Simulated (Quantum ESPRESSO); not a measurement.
# Near-edge structure at the Ti K edge of TiIN (Pmmn), part 2 of 4

What does one-electron theory with a core hole give for the Ti K edge of TiIN (Pmmn)?

Quantum ESPRESSO 7.5; X-ray absorption near-edge structure, plane-wave PAW LDA, one-electron final states by a Lanczos continued fraction.

So far. Step 2 (The field without a hole): The mesh shows no gap, so the system is treated as a metal and the core electron is put at the Fermi level (neutral cell). Step 3 (Spectrum without a core hole, Ti atom 3): Main maxima below 30 eV (height): 4.2 eV (0.53), 7.1 eV (0.65), 9.6 eV (0.86), 18.3 eV (2.20), 23.2 eV (2.29) and 27.6 eV (1.93). A K edge sees empty p states. The weak features of the first eV are p character mixed into the empty d bands; the main 4p edge lies above them.

## (6) The atom with a core hole

Level of this step: all-electron atom with a core hole and its PAW potential, LDA, scalar-relativistic (Quantum ESPRESSO).

The final state has one core electron fewer, so a PAW data set is made for an atom with that hole.

Input file Ti.lda-nx-kjpaw-1sch.ld1.in:

```
&input
   title='Ti', zed=22., rel=1, iswitch=3, dft='PZ',
   config='1s1 2s2 2p6 3s2 3p6 4s2 4p0 3d3'
/
&inputp
   file_pseudopw='Ti.lda-nx-kjpaw-1sch.UPF', author='',
   lpaw=.true.,
   pseudotype=3,
   lloc=-1,
   rcloc=2.55,
   which_augfun='PSQ',
   rmatch_augfun_nc=.true.,
   nlcc=.true.,
   new_core_ps=.true.,
   rcore=1.3,
   tm=.true.,
   zval=5,
   lgipaw_reconstruction=.true., use_paw_as_gipaw=.true.
/
6
4S  1  0  2.00  0.00  2.00  2.75  0.0
4S  1  0  0.00  3.00  2.00  2.75  0.0
4P  2  1  0.00  0.00  2.00  2.75  0.0
4P  2  1  0.00  3.00  2.00  2.75  0.0
3D  3  2  3.00  0.00  1.20  2.30  0.0
3D  3  2  0.00  0.30  1.20  2.30  0.0
```

The run is started by

```
$ ld1.x < Ti.lda-nx-kjpaw-1sch.ld1.in > Ti.lda-nx-kjpaw-1sch.ld1.out
```

The log of the run:

```text
     [... banner and references ...]
PAW data will be used for GIPAW calculation
     --------------------------- All-electron run ----------------------------

     Ti
     scalar relativistic calculation

     atomic number is 22.00
     dft =PZ   lsd =0 sic =0 latt =0  beta=0.20 tr2=1.0E-14
     Exchange-correlation= PZ
                           (   1   1   0   0   0   0   0)
     mesh =1177 r(mesh) = 100.37945 a.u. xmin = -7.00 dx = 0.01250
     1 Ry =  13.60569312 eV, c = 137.03599908

     n l     nl                  e(Ry)          e(Ha)          e(eV)
     1 0     1S 1( 1.00)      -374.7178      -187.3589     -5098.2948
     2 0     2S 1( 2.00)       -42.9237       -21.4619      -584.0067
     2 1     2P 1( 6.00)       -36.8948       -18.4474      -501.9799
[...]
final scf error:  6.8E-15 reached in  33 iterations

     Etot =   -1338.010109 Ry,    -669.005054 Ha,  -18204.554937 eV

     Ekin =    1346.381453 Ry,     673.190727 Ha,   18318.452881 eV
     Encl =   -3262.443540 Ry,   -1631.221770 Ha,  -44387.805635 eV
     Eh   =     646.983832 Ry,     323.491916 Ha,    8802.663471 eV
     Exc  =     -68.931854 Ry,     -34.465927 Ha,    -937.865654 eV

     normalization and overlap integrals

     s(1S/1S) =  1.000000  <r> =   0.0688  <r2> =    0.0063  r(max) =   0.0455
     s(1S/2S) = -0.002286
     s(1S/3S) = -0.000832
     s(1S/4S) = -0.000225
     s(2S/2S) =  1.000000  <r> =   0.3148  <r2> =    0.1171  r(max) =   0.2616
[...]
s(2P/2P) =  1.000000  <r> =   0.2756  <r2> =    0.0935  r(max) =   0.2089
     s(2P/3P) = -0.000380
     s(2P/4P) = -0.000075
     s(3S/3S) =  1.000000  <r> =   0.9657  <r2> =    1.0774  r(max) =   0.8365
[...]
Ekin =    1346.381453 Ry,     673.190727 Ha,   18318.452881 eV
     Encl =   -3262.443540 Ry,   -1631.221770 Ha,  -44387.805635 eV
     Eh   =     646.983832 Ry,     323.491916 Ha,    8802.663471 eV
     Exc  =     -68.931854 Ry,     -34.465927 Ha,    -937.865654 eV

     normalization and overlap integrals

[...]
s(2S/4S) = -0.000126
     s(2P/2P) =  1.000000  <r> =   0.2756  <r2> =    0.0935  r(max) =   0.2089
     s(2P/3P) = -0.000380
     s(2P/4P) = -0.000075
     s(3S/3S) =  1.000000  <r> =   0.9657  <r2> =    1.0774  r(max) =   0.8365
     s(3S/4S) = -0.000071
     s(3P/3P) =  1.000000  <r> =   1.0196  <r2> =    1.2276  r(max) =   0.8470
     s(3P/4P) = -0.000044
     s(4S/4S) =  1.000000  <r> =   3.3753  <r2> =   13.1721  r(max) =   2.7772
     s(4P/4P) =  1.000000  <r> =   4.6040  <r2> =   25.0284  r(max) =   3.6563
     s(3D/3D) =  1.000000  <r> =   1.4254  <r2> =    2.7477  r(max) =   0.8794

     ------------------------ End of All-electron run ------------------------

     ---------------------- Testing the pseudopotential ----------------------

     Ti
     scalar relativistic calculation

     atomic number is 22.00   valence charge is  5.00
     dft = SLA  PZ   NOGX NOGC   lsd =0 sic =0 latt =0  beta=0.20 tr2=1.0E-14
     mesh =1177 r(mesh) = 100.37945 xmin = -7.00 dx = 0.01250

     n l     nl             e AE (Ry)        e PS (Ry)    De AE-PS (Ry)
[...]
2 1     4P   1( 0.00)       -0.11621       -0.11621       -0.00000
     3 2     3D   1( 3.00)       -0.41875       -0.41875        0.00000

     eps = 3.2E-18  iter =  4

     Etot =   -1338.010109 Ry,    -669.005054 Ha,  -18204.554937 eV
     Etotps =   -75.760071 Ry,     -37.880035 Ha,   -1030.768272 eV

     Ekin =      31.303198 Ry,      15.651599 Ha,     425.901701 eV
     Encl =     -49.203353 Ry,     -24.601676 Ha,    -669.445716 eV
     Ehrt =      11.071937 Ry,       5.535969 Ha,     150.641378 eV
     Ecxc =     -68.931853 Ry,     -34.465926 Ha,    -937.865634 eV
     (Ecc =     -16.136390 Ry,      -8.068195 Ha,    -219.546775 eV)

     ---------------------- End of pseudopotential test ----------------------
```

Wall time 0.87 s (1 MPI rank of Intel Xeon Platinum 8488C (Sapphire Rapids), shared host); peak memory 0.13 GiB.

Removing the core electron and adding it to the valence shell costs the free atom 4972.0 eV.

## (7) Supercell with XCH, Ti atom 3

The holes are 5.3 Å apart. The excited electron is kept in the cell, where it fills the lowest empty states and screens the hole.

Input file scf.in:

```
&control
   calculation='scf', prefix='x', pseudo_dir='../pp', outdir='tmp', tprnfor=.true.
/
&system
   ibrav=0, nat=12, ntyp=4, nbnd=40
   ecutwfc=44, ecutrho=370
   occupations='smearing', smearing='mv', degauss=0.015
/
&electrons
   conv_thr=1.2e-07, electron_maxstep=120
   mixing_beta=0.5
/
ATOMIC_SPECIES
I 1.0 I.lda-n-kjpaw.UPF
Ti0 1.0 Ti.lda-nx-kjpaw-1sch.UPF
Ti 1.0 Ti.lda-nx-kjpaw.UPF
N 1.0 N.lda-n-kjpaw.UPF
CELL_PARAMETERS angstrom
  -3.51500000 3.94100000 0.00000000
  -3.51500000 -3.94100000 0.00000000
  3.51500000 0.00000000 8.95500000
ATOMIC_POSITIONS crystal
I    0.34250000 0.34250000 0.68500000
I    0.84250000 0.84250000 0.68500000
I    0.15750000 0.65750000 0.31500000
I    0.65750000 0.15750000 0.31500000
Ti0  0.21000000 0.21000000 0.92000000
Ti   0.71000000 0.71000000 0.92000000
Ti   0.29000000 0.79000000 0.08000000
Ti   0.79000000 0.29000000 0.08000000
N    0.01500000 0.01500000 0.03000000
N    0.51500000 0.51500000 0.03000000
N    0.48500000 0.98500000 0.97000000
N    0.98500000 0.48500000 0.97000000
K_POINTS automatic
5 5 5 0 0 0
```

The run is started by

```
$ OMP_NUM_THREADS=1 mpirun --oversubscribe --bind-to none -np 4 pw.x -nk 4 -in scf.in > scf.out
```

The log of the run:

```text
     [... banner and references ...]
[banner, memory and clock lines left out]
using ibrav=0 with symmetry is DISCOURAGED, use correct ibrav instead

     G-vector sticks info

     bravais-lattice index     =            0
     lattice parameter (alat)  =       9.9792  a.u.
     unit-cell volume          =    1674.2640 (a.u.)^3
     number of atoms/cell      =           12
     number of atomic types    =            4
     number of electrons       =        65.00
     number of Kohn-Sham states=           40
     kinetic-energy cutoff     =      44.0000  Ry
     charge density cutoff     =     370.0000  Ry
     scf convergence threshold =      1.2E-07
     mixing beta               =       0.5000
     number of iterations used =            8  plain     mixing
     Exchange-correlation= SLA  PZ   NOGX NOGC
                           (   1   1   0   0   0   0   0)

     celldm(1)=   9.979240  celldm(2)=   0.000000  celldm(3)=   0.000000
     celldm(4)=   0.000000  celldm(5)=   0.000000  celldm(6)=   0.000000

     crystal axes: (cart. coord. in units of alat)
               a(1) = (  -0.665621   0.746290   0.000000 )
               a(2) = (  -0.665621  -0.746290   0.000000 )
               a(3) = (   0.665621   0.000000   1.695770 )

     reciprocal axes: (cart. coord. in units 2 pi/alat)
               b(1) = ( -0.751179  0.669981  0.294851 )
               b(2) = ( -0.751179 -0.669981  0.294851 )
               b(3) = (  0.000000  0.000000  0.589703 )

     ../pp/I.lda-n-kjpaw.UPF
     Pseudo is Projector augmented-wave + core cor, Zval =  7.0
     Shape of augmentation charge: PSQ
     Using radial grid of 1247 points,  6 beta functions with:
[...]
estimated scf accuracy    <       0.00000014 Ry

     iteration # 21     ecut=    44.00 Ry     beta= 0.50
     Davidson diagonalization with overlap
     ethr =  2.08E-10,  avg # of iterations =  2.0

     End of self-consistent calculation

          k = 0.0000 0.0000 0.0000 (  8283 PWs)   bands (ev):

    -9.3622  -7.7895  -7.7056  -7.6927  -7.4398  -7.3348  -6.4870  -6.4141
    -0.3423  -0.2563   0.3835   0.8712   1.0457   1.2390   1.3196   1.3945
     2.1420   2.1936   2.2502   2.2610   2.5109   2.7607   3.2976   3.3080
     3.4613   3.4851   3.9700   4.0246   4.1300   4.7035   4.9782   5.2394
     5.4975   6.0427   6.6311   6.6918   7.0566   7.1926   7.2453   7.5152

     [... bands of 26 further k-points ...]

     the Fermi energy is     6.0420 ev

!    total energy              =   -1907.78366235 Ry
     total all-electron energy =    -63772.212531 Ry
     estimated scf accuracy    <          5.0E-09 Ry
     smearing contrib. (-TS)   =      -0.00454217 Ry
     internal energy E=F+TS    =   -1907.77912018 Ry

     The total energy is F=E-TS. E is the sum of the following terms:
     one-electron contribution =     -85.72370291 Ry
     hartree contribution      =      83.56327396 Ry
     xc contribution           =    -168.73907228 Ry
     ewald contribution        =    -139.74795381 Ry
     one-center paw contrib.   =   -1597.13166514 Ry

     convergence has been achieved in  21 iterations

     Forces acting on atoms (cartesian axes, Ry/au):

     atom    1 type  1   force =     0.01008038    0.00000000   -0.00481243
     atom    2 type  1   force =    -0.01008038    0.00000000   -0.00481243
     atom    3 type  1   force =     0.00000000    0.00011590    0.01770553
[...]
atom   11 type  4   force =     0.00000000   -0.02219163   -0.02582308
     atom   12 type  4   force =    -0.00000000    0.02219163   -0.02582308

     Total force =     0.118172     Total SCF correction =     0.000080

     XML data file, charge density, pseudopotentials, collected wavefunctions
```

Run time: 2 min. Hardware: 4 MPI ranks; peak memory 0.38 GiB; 7.9 min of CPU time.

Energy with the hole: -867665.154 eV, cores included.

[end of part 2 of 4]

[Banner, clock and machine lines of the logs are left out without a mark of their own.]

[Logs are printed without paths, hosts, clocks, repeated set-up lines and the standing remarks that a program may print on its own settings, such as how far it seeks lower states.]

[Hosts, paths, dates, database ids (printed as entryN), source tags and the programs' standing remarks are cut or masked in the printed files.]

[Lists of maxima count a maximum above −3 eV only where it reaches 4 % of the highest in the window and stands out from its surroundings by 2 % of it (1.5 % where it reaches 55 %); shoulders and weaker maxima are passed over, and of the rest the first, up to two pre-edge ones and the few strongest are named.]
